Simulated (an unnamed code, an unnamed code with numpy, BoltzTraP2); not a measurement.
# MgTe: |S| of electrons against n = N_ionised, fitted and tested on a withheld row

System: MgTe, 2 Mg and 2 Te in the cell, space group P6_3mc. Cell as run: a = 4.540, b = 4.540, c = 7.388 Å, angles 90.0, 90.0, 120.0°, 4 atoms. From the study “What limits the mobility in MgTe”.

Method: DFT PBE+D3(BJ), scalar-relativistic, plane waves, PAW (unnamed code). Settings shared by all rows: cutoff 420 eV. The relaxation-time mobilities include in-scattering, computed again from the inputs after a first pass without it. The continuum model cannot tell whether a carrier traps itself on a few atoms, as holes do in many halides and oxides. Two models stand side by side: the polaron model dresses the carrier and counts polar modes alone, while the relaxation-time model keeps the bare mass and adds acoustic and impurity scattering, so their mobilities need not agree. Hellwarth's formula also reads low where kT is well under the phonon energy, by about 3kT/2ħω. These are closed-form models on parabolic, isotropic bands, good for trends.

Parabolic valleys; elastic rates added, polar scattering with in-scattering (Rode's ladder).

Results; the value marked ? is withheld:

```csv
n = N_ionised (cm⁻³),|S| of electrons (μV/K)
1.000e15,828
1.000e16,?
1.000e17,451
1.000e18,279
1.000e19,121
1.000e20,34
```

Choose a law, fit it, and give the withheld |S| of electrons (n = N_ionised = 1.000e16 cm⁻³).

**Law.** For a non-degenerate semiconductor the Seebeck coefficient moves by (k/e) ln 10 = 198 μV/K for each decade of carriers, a straight line in log10 n. Only rows with |S| over 200 μV/K (a picked bound, near the onset of degeneracy) and past any maximum of |S| are used. In symbols, S = c0 + c1 log10 n, with |S| of electrons in μV/K.

**Fit.** Least squares on 3 rows: the means are 16.6667 for log10 n and 519.333 for the value; the sums about the means are Sxx = 4.66667 and Sxy = -857.667. So c1 = Sxy/Sxx = -183.79 and c0 = 519.333 − c1 × 16.6667 = 3582.43.

```csv
n = N_ionised (cm⁻³),log10 n,computed,fit,computed − fit
1.000e15,15,828,825.6,2.4
1.000e17,17,451,458.0,-7.0
1.000e18,18,279,274.2,4.8
```

The slope is -184 μV/K a decade, 93 % of the non-degenerate 198.

**Prediction.** At n = N_ionised = 1.000e16 cm⁻³, log10 n = 16, so the law predicts 641.8 μV/K. The computed value is 634 μV/K, 7.8 below the prediction (1.2 % of it). The row lies between fitted rows, so this is an interpolation.

Wall times in the study that this comes from, which may hold more runs than are used here (MgTe, 4 atoms), all on 2 threads of Intel Xeon 6975P-C (Granite Rapids), shared host:

| program | run | level | k-mesh | cutoff | dense mesh | runs | wall time |
| --- | --- | --- | --- | --- | --- | --- | --- |
| unnamed code | SCF | PBE+D3(BJ) | 6×6×4 | 420 eV | – | 1 | 1.6 s |
| unnamed code | cell relaxation | PBE+D3(BJ) | 6×6×4 | 420 eV | – | 2 | 4 to 10 s each |
| unnamed code | SCF, dense-mesh levels and bands, from a saved state | PBE+D3(BJ) | 6×6×4 | 420 eV | 18×18×8 | 1 | 18 s |
| unnamed code | SCF and states at listed k-points, from a saved state | PBE+D3(BJ) | 6×6×4 | 420 eV | – | 3 | 3.3 to 17 s each |
| BoltzTraP2 | BoltzTraP2 interpolation and integration | PBE+D3(BJ) | – | – | 18×18×8 | 1 | 4.4 s |
| unnamed code | relaxation of atoms and states at listed k-points | PBE+D3(BJ) | 6×6×4 | 420 eV | – | 6 | 4.1 to 15 s each |
| unnamed code | DFPT phonons | PBE+D3(BJ) | 6×6×4 | 420 eV | – | 1 | 66 s |
| unnamed code | SCF | PBE+D3(BJ), spin-orbit | 6×6×4 | 420 eV | – | 2 | 9.7 to 13 s each |
| unnamed code | SCF, dense-mesh levels and bands, from a saved state | PBE+D3(BJ), spin-orbit | 6×6×4 | 420 eV | 18×18×8 | 1 | 1.9 min |
| unnamed code | SCF and states at listed k-points, from a saved state | PBE+D3(BJ), spin-orbit | 6×6×4 | 420 eV | – | 3 | 19 s to 1.9 min each |
| BoltzTraP2 | BoltzTraP2 interpolation and integration | PBE+D3(BJ), spin-orbit | – | – | 18×18×8 | 1 | 3.3 s |

[Launcher and loader lines and one remark on files are left out of these logs.]

[Logs are printed without paths, hosts, clocks, repeated set-up lines and the standing remarks that a program may print on its own settings, such as how far it seeks lower states.]

[Hosts, paths, dates, database ids (printed as entryN), source tags and the programs' standing remarks are cut or masked in the printed files.]
